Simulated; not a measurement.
# The (100) face of CsCl-type ZnCu (8-atom slab): surface electronic structure, part 2 of 4

Wanted: the bands by layer, the work function or ionisation potential, and valence spectra of the (100) face of CsCl-type ZnCu (8-atom slab).

DFT, PBE, plane-wave PAW, default files, scalar-relativistic (the session's first sound run).

So far, work function, upper face (eV): step 3 (relaxation) 4.38.

### 4. Layer-resolved bands, DOS and potential

The main run: bands along the zone's path, each state's share in the top and middle regions, the DOS and the planar potential.

input.yaml reads:

```yaml
crystal:
  lattice:
    - [2.945, 0.0, 0.0]
    - [0.0, 2.945, 0.0]
    - [0.0, 0.0, 26.3075]
  atoms:
    - { symbol: Cu, position: [1.0, 1.0, 0.6997825874] }
    - { symbol: Zn, position: [0.5, 0.5, 0.6474560027] }
    - { symbol: Cu, position: [1.0, 1.0, 0.5879651593] }
    - { symbol: Zn, position: [0.5, 0.5, 0.5311991647] }
    - { symbol: Cu, position: [1.0, 1.0, 0.4743592224] }
    - { symbol: Zn, position: [0.5, 0.5, 0.416041053] }
    - { symbol: Cu, position: [1.0, 1.0, 0.360068422] }
    - { symbol: Zn, position: [0.5, 0.5, 0.30409579] }
kpoints:
  mp_grid: { grid: [12, 12, 1] }
scf:
  occupations: { method: fermi_dirac, width: 0.05 }
  n_extra_bands: 8
hamiltonian:
  xc: pbe
  pseudopotentials: { kind: paw }
output:
  forces: true
  write_potential: true
  volumetric_format: []
  dos:
    projected: true
    de: 0.05
    e_range: [-30, 12]
    method: { smearing: { sigma: 0.15, scheme: gaussian } }
  eigenstates:
    kpoints:
      - [0.5, 0.5, 0.0]
      - [0.475, 0.475, 0.0]
      - [0.45, 0.45, 0.0]
      - [0.425, 0.425, 0.0]
      - [0.4, 0.4, 0.0]
      - [0.375, 0.375, 0.0]
      # [... 40 more points ...]
      - [0.5, 0.42857143, 0.0]
      - [0.5, 0.46428571, 0.0]
    e_range: [-8.0, 4.0]
    unfold:
      supercell_matrix: [[1, 0, 0], [0, 1, 0], [0, 0, 1]]
      layers:
        axis: 3
        edges: [0.152048, 0.388055, 0.419866, 0.584012, 0.61771, 0.85183]
efield:
  axis: 3
  dipole_correction: true
```

Started as:

```
$ dft run input.yaml --threads 4 --pin off --max-ram 14336MiB --backend cpu --events-out ev --progress --plain --runs-dir out
```

Numbers of over 12 decimals in the logs are rounded to 6 here.

Log:

```text
[...]
Crystal: 8 atoms, lattice volume = 228.166 Å³
Basis set: ecut = 420 eV, 4355 PW (Γ), exchange–correlation on 40×40×360 points (8 copies of the dense FFT grid, shifted against one another)
Bands: 70, of which v1, the nominal top of the filled ones, is band 62 counted from 1 (61 counted from 0)
Symmetry: 8 space group operations
[...]
k-points: 28 of 144
[...]
SCF iter   1: F=—  HF=-39776.068419 eV  |F-HF|=—  |Δ(HF+E_count)|=         —  Δρ=2.32e-3  dr2=4.06e-2  ethr=1.77e-3  p=-0.026 e·Å  D=-2.09e-2 V/Å  ΔV_dip=0.55 eV  dr2_dipole=2.45e-3  V_vac-E_F(+/−)=4.37/3.82 eV  ⟨swp⟩=9.6  Hψ=9603  notcnv=0  defer=10
[...]
SCF iter   9: F=-39776.069801 eV  HF=-39776.069801 eV  |F-HF|=1.03e-7  |Δ(HF+E_count)|=   2.54e-7  Δρ=5.83e-6  dr2=6.20e-8  ethr=8.06e-11  p=-0.022 e·Å  D=-1.74e-2 V/Å  ΔV_dip=0.46 eV  dr2_dipole=4.05e-9  V_vac-E_F(+/−)=4.34/3.88 eV  ⟨swp⟩=18.1  Hψ=18800  notcnv=0
SCF 1 converged in 9 iterations: F = -39776.069801 eV  dr2 = 6.20e-8
[...]
efield: sawtooth ramp at fractional position 0.9519 (kept from the solve that this one continues, or follows in the run), width 0.1000; the density the first Hamiltonian is built on has a dipole p = -0.022 e·Å; the dipole correction subtracts the counter field D = -1.74e-2 V/Å, which shifts the + side's vacuum level by +0.46 eV against the − side's; the planar-averaged density in the ramp window peaks in size at 3.3e-5 e/Å³
WARN: The input density's exchange-correlation potential varies sharply where the density is thin. Do not read a vacuum level from v_tot or v_xc, or from such a field of the output density. On a cell that repeats whose density bears no net charge and no dipole along the vacuum's axis use v_es (v_loc + v_h of the components); under efield.dipole_correction with no amplitude use v_es + v_field, which holds any external [...]
SCF converged after 9 iterations
Free energy (F): -39776.069801 eV
[...]
Internal energy: -39776.048362 eV  (E = F + TS)
E sigma→0 (E₀):  -39776.059082 eV
Entropy (-TS):   -0.021439 eV (-2.680 meV/atom)
Fermi energy:    4.265947 eV
Dipole field:    D = -0.017468 V/Å  (p = -0.022026 e·Å, saw-weighted, corrected)
Work function:   Φ+ = 4.3393 eV   Φ− = 3.8797 eV
[...]
--- Forces (eV/Å), atoms counted from 1 ---
  atom   1  Cu     0.00000000     0.00000000     0.01363197
  atom   2  Zn    -0.00000000    -0.00000000    -0.01192863
  atom   3  Cu    -0.00000000    -0.00000000    -0.03378885
  atom   4  Zn    -0.00000000    -0.00000000    -0.05418416
  atom   5  Cu     0.00000000     0.00000000     0.00591078
  atom   6  Zn     0.00000000     0.00000000     0.29219504
  atom   7  Cu    -0.00000000    -0.00000000    -0.28730669
  atom   8  Zn     0.00000000    -0.00000000     0.07549311
  max |Σ_I F_I| component: 2.26e-5 eV/Å
--- Band table (eV; the first three rows and the last of 28) ---
  k-point 0: bands = [... 58 lower, 2.0337, 2.2149, 2.3355, 2.9769, 4.6107, 6.3901, 7.7720, 8.5008, ... 4 higher]
  k-point 1: bands = [... 58 lower, 2.0408, 2.1942, 2.3594, 3.0795, 4.7466, 6.5302, 7.9022, 8.6352, ... 4 higher]
  k-point 2: bands = [... 58 lower, 2.0576, 2.1408, 2.4293, 3.3786, 5.1262, 6.9103, 7.6606, 8.2449, ... 4 higher]
  k-point 27: bands = [... 58 lower, 4.1796, 4.1796, 5.6506, 5.6506, 6.1192, 6.3879, 6.5232, 6.8809, ... 4 higher]
```

The job ended after 41 s (4 threads of Arm Neoverse V2, shared host; peak memory 1 GiB; 2.7 min of CPU time).

This step gave:

```yaml
free_energy: -39776.0698 eV
energy_at_zero_smearing: -39776.0591 eV
smearing_term_ts: 0.02144 eV
fermi_energy: 4.266 eV
share_of_occupied_states_in_no_projected_shell: 0.0285 of the occupied states in the window
dos_at_the_fermi_level: 2.519 states/eV/cell
work_function_upper_face: 4.338 eV
work_function_lower_face: 3.881 eV
```

A(k,E), total over k along the path and E. Zero: Fermi level.

Ten even steps from '_' (0.1 eV⁻¹) to '@' (21.4 eV⁻¹), each cell a mean:
```
......__......__________________..____________________......
::........__..__________________________________________::::
......____________________________________________________..
..________________________________________________________..
____________________________________________________..__..__
____..__..__________________________________________________
..____..____________________________..____________________..
________________________________________________________..__
....__________________________________....__............__..
..____________________________________......................
..::::::............::::::::::::......::::----::::::::::....
================------------------------====--====------====
::::--==++********************************++++======----::::
::--------============================--::::--------::--::::
----::::..____..________________..................::--------
::::::..______________________________........::::::::::::::
______..________________________________..::::::::..________
________..__________________________________________________
____________________________________________________________
......____........______________........______________......
==++++******######%%%%%%%%%%%%%%%%%%##********++++****++++==
%%%%%%@@@@@@@@@@%%####******############%%%%@@@@@@@@%%%%%%%%
```
Columns: k along the path (Å⁻¹) from 0 to 3.64; rows upwards: E (eV) from -7.7 to 3.18.

A(k,E), top over k along the path and E. Zero: Fermi level.

Values in eV⁻¹, 12 rows by 16 columns, each cell a mean:
```
0.9 0.6 0.7 0.5 0.2 0.3 0.1 0.2 0.5 0.4 0.2 0.2 0.2 0.5 0.3 1.0
0.5 0.5 0.4 0.2 0.2 0.1 0.3 0.2 0.1 0.4 0.6 0.7 0.6 0.2 0.3 0.4
0.4 0.3 0.3 0.2 0.2 0.3 0.1 0.2 0.3 0.2 0.1 0.1 0.1 0.2 0.4 0.6
0.6 0.4 0.2 0.2 0.2 0.1 0.3 0.2 0.1 0.5 0.3 0.1 0.3 0.5 0.6 0.6
0.4 0.4 0.3 0.3 0.2 0.4 0.3 0.4 0.4 0.2 0.7 0.9 1.0 0.9 0.6 0.4
1.9 2.0 1.7 1.1 1.6 2.3 2.7 2.5 2.1 1.9 2.1 2.2 1.7 1.5 1.8 1.9
1.7 2.0 3.2 4.1 3.6 2.8 2.4 2.6 3.0 3.2 2.8 2.7 3.0 2.9 2.0 1.7
1.8 1.3 0.7 0.5 0.5 0.5 0.6 0.6 0.5 0.7 0.8 0.6 0.6 0.8 1.5 1.8
0.3 0.5 0.2 0.1 0.2 0.2 0.2 0.2 0.2 0.1 0.4 1.0 1.0 0.9 0.5 0.3
0.1 0.1 0.5 0.2 0.3 0.2 0.1 0.2 0.3 0.2 0.4 0.3 0.3 0.1 0.1 0.1
1.1 0.7 0.5 0.6 0.5 0.6 0.8 0.7 0.5 0.6 0.6 0.4 0.4 0.4 0.7 1.1
3.4 3.9 4.5 4.7 4.6 4.4 4.3 4.4 4.5 4.5 4.3 4.3 4.4 4.4 4.0 3.4
```
Columns: k along the path (Å⁻¹) from 0 to 3.64; rows upwards: E (eV) from -7.7 to 3.18.

A(k,E), middle over k along the path and E. Zero: Fermi level.

Ten even steps from '_' (0.0 eV⁻¹) to '@' (8.0 eV⁻¹), each cell a mean:
```
....____......____________________________..__________......
::........______________________________________________::::
......__________________________________________________....
..________________________________________________________..
________________________________________________________..__
________..__________________________________________________
______..____________________________________________________
____..______________________________________________________
....__________________________________..________....______..
______________________________________....................__
________________________________________..::::::........____
========--::..::::::----==------::::::--------::::----======
::::::--++########****++++++******######******======--::::::
::::::--====++==++++==========++======--::::--==--::::::::::
==----::..____..________________..................::----====
::::::..______________________________..........::::::::::::
____....________________________________..::::::::....______
__________________________________________....______________
________..______________________________..__________________
....______..__________________________..________________....
--======++++++++++**############******++++======--========--
%%%%%%%%%%@@@@@@%%####********##########%%%%@@@@@@@@%%%%%%%%
```
Columns: k along the path (Å⁻¹) from 0 to 3.64; rows upwards: E (eV) from -7.7 to 3.18.

A(k,E), bottom over k along the path and E. Zero: Fermi level.

Ten even steps from '_' (0.0 eV⁻¹) to '@' (5.5 eV⁻¹), each cell a mean:
```
..............__________________..____________________......
::........__..__________________________________________::::
::....__________________________________________________..::
....______________________________..____________....__..__..
______..____________________________....______....__..__..__
____..__..____________..__..____________::::..______________
....__..____________________________..____________________..
____________________________________..__________..______..__
....________________..______..________..______..____....__..
______________________________________..::::..............__
________________________________________..::::::::....______
------::..................................::..::::::..::----
::--==++********############%%%%%%%%%%####**++==----====--::
::::--==++++******++++++==++++++++++++==------==++++--::::::
----::::..____..........................::::::::::::--------
::::::......________....__......______..::::::::::::::::::::
____....____..______________________..__............________
____________________________________________________________
____________________________________________________________
::....____........______________........______________....::
++++**####%%@@@@@@@@@@@@@@@@@@@@@@@@@@%%%%%%%%########**++++
@@@@@@@@%%##****######******####******########%%%%%%%%@@@@@@
```
Columns: k along the path (Å⁻¹) from 0 to 3.64; rows upwards: E (eV) from -7.7 to 3.18.

Peaks of A(k,E) at the labelled points: for each region the eleven nearest the zero at most, each over 6 % of that point's highest, and the highest may be left out; weight and spread sum the levels within three half widths or 0.3 eV, so near peaks share levels. Peaks of the spectral function, the first 40 of 126 rows:

```csv
point,weight on,E (eV),A (1/eV),weight near the peak,rms spread of levels (eV)
M,total,-2.7,11.48,5,0.141
M,total,-2.38,10.5,5,0.158
M,total,-2.14,5.687,3,0.112
M,total,-1.8,4.771,1,0
M,total,-1.22,8.277,2,0
M,total,-0.08,8.075,2,0
M,total,1.38,8.239,2,0
M,total,1.86,4.838,2,0.134
M,total,2.14,5.74,3,0.168
M,total,2.24,5.732,2,0.068
M,total,2.62,8.367,2,0.011
M,top,-3.5,4.359,1.472,0.08
M,top,-3.34,2.981,1.508,0.088
M,top,-2.72,4.954,1.359,0.068
M,top,-2.14,3.691,0.841,0.013
M,top,-1.8,4.237,1,0
M,top,-1.22,1.245,0.277,0
M,top,-0.08,2.418,0.6,0
M,top,1.38,2.654,0.659,0
M,top,2.12,0.706,0.208,0.091
M,top,2.62,2.292,0.565,0.011
M,top,3.18,2.327,0.787,0.066
M,middle,-3.2,3.203,1.532,0.127
M,middle,-2.94,1.57,1.207,0.216
M,middle,-2.62,3.805,2.362,0.145
M,middle,-2.38,5.466,1.926,0.12
M,middle,-1.22,3.589,0.882,0
M,middle,-0.08,1.999,0.49,0
M,middle,1.38,2.813,0.68,0
M,middle,1.86,1.901,0.76,0.134
M,middle,2.26,3.047,0.987,0.065
M,middle,2.62,2.233,0.506,0.011
M,middle,3.18,3.295,1.061,0.064
M,bottom,-3.82,3.226,1.173,0.136
M,bottom,-3.32,2.701,0.818,0.069
M,bottom,-2.94,2.23,0.805,0.152
M,bottom,-2.54,4.568,1.318,0.055
M,bottom,-1.22,2.073,0.507,0
M,bottom,-0.08,2.371,0.589,0
M,bottom,1.38,2.181,0.525,0
```

The DOS has structure finer than the step of the table below, so its rows give means over 1 eV, whole bins alone (the curve runs from -11.8 to 2.98 eV). Peaks (eV: height): total -7.2: 56.5, -2.8: 30.0; Zn 3d -7.2: 54.7; Cu 3d -2.8: 28.5; Zn 4s -7.7: 0.938, -5.8: 0.876, -4.9: 1.44, -0.8: 0.645; Cu 4s -7.8: 1.21, -3.7: 0.767, -1.3: 0.940, 2.3: 0.781.

* holds the states left over by the projection beside any projected weight of its own, shared among the starred shells. The DOS by E, zero at the Fermi level; means over each step; values in states/eV/cell:

```csv
E (eV),total,Zn 3d,Cu 3d,Zn 4s,Cu 4s,Cu 4p*,Zn 4p*
-11,0,0,0,0,0,0,0
-10,0.167,5.8e-4,1.9e-4,0.0734,0.0916,4.5e-4,3.3e-4
-9,0.721,0.0280,0.00492,0.320,0.364,0.00277,0.00172
-8,11.7,9.85,0.277,0.727,0.772,0.0221,0.0183
-7,29.8,28.4,0.515,0.475,0.352,0.0377,0.0345
-6,1.87,0.410,0.222,0.649,0.545,0.0217,0.0193
-5,3.09,0.298,1.24,1.04,0.398,0.0559,0.0536
-4,8.04,0.291,6.46,0.438,0.558,0.144,0.142
-3,23.8,0.434,22.4,0.304,0.337,0.186,0.185
-2,8.57,0.101,7.20,0.394,0.563,0.157,0.156
-1,3.00,0.0403,0.861,0.487,0.724,0.445,0.444
0,2.35,0.0259,0.317,0.440,0.473,0.549,0.549
1,2.25,0.0179,0.151,0.499,0.364,0.607,0.607
2,2.32,0.0180,0.111,0.481,0.553,0.580,0.580
```

This run's widths, added to any smearing of the DOS itself: Gaussian 0.6 eV, Lorentzian 0.2 eV plus 0.08 an eV of depth. The intensity by binding energy, zero at the Fermi level; values in % of the maximum within 13 eV:

```csv
binding energy (eV),21.2 eV,60 eV,1486.7 eV,9251.7 eV
-1.0,1.27,1.35,1.11,2.19
-0.5,1.84,1.92,1.62,4.63
0.0,3.66,3.60,3.43,17.5
0.5,6.46,6.38,5.87,30.7
1.0,10.6,11.0,8.72,36.6
1.5,21.1,23.6,15.1,40.0
2.0,52.8,62.7,33.4,45.5
2.5,90.7,98.2,58.6,58.1
3.0,97.4,90.0,67.4,64.5
3.5,69.3,58.8,50.7,56.1
4.0,34.9,29.6,27.6,45.1
4.5,18.3,16.4,17.0,44.3
5.0,12.1,12.1,13.8,45.4
5.5,9.72,11.3,13.9,42.9
6.0,11.7,15.7,19.9,43.9
6.5,22.9,33.3,42.2,56.3
7.0,45.9,68.3,86.6,88.1
7.5,49.4,72.6,93.6,96.9
8.0,26.7,38.5,51.0,65.9
8.5,11.0,15.7,21.2,38.0
9.0,5.32,7.50,10.3,24.0
9.5,3.15,4.39,6.01,15.6
10.0,2.11,2.91,3.90,9.52
10.5,1.52,2.09,2.71,5.60
11.0,1.16,1.58,2.00,3.62
11.5,-,1.24,1.55,2.61
```

Maxima picked by a test of local sharpness, so broad peaks and shoulders can be missing; peaks within 0.45 eV of a curve's cut are left out. Valence peaks, by row:

```csv
photon energy (eV),binding energy (eV),height (% of the maximum within 13 eV),main shell,its share (%)
21.2,7.3,52.84,Zn 3d,93.81
21.2,2.85,100,Cu 3d,98.27
60,7.3,78.22,Zn 3d,96.32
60,2.65,100,Cu 3d,97.8
1487,7.3,100,Zn 3d,96.41
1487,2.9,68.06,Cu 3d,94.14
9252,7.35,100,Zn 3d,70.59
9252,4.85,45.74,Zn 4s,59.89
9252,2.95,64.74,Cu 3d,65.96
```

(Continued in part 3 of 4.)

[Logs are printed without paths, hosts, clocks, repeated set-up lines and the standing remarks that a program may print on its own settings, such as how far it seeks lower states.]

[Hosts, paths, dates, database ids (printed as entryN), source tags and the programs' standing remarks are cut or masked in the printed files.]

[Maps of the electrostatic potential energy from the program leave out the sawtooth potential of an applied field or a dipole correction, so their vacuum need not be flat; work functions include it.]
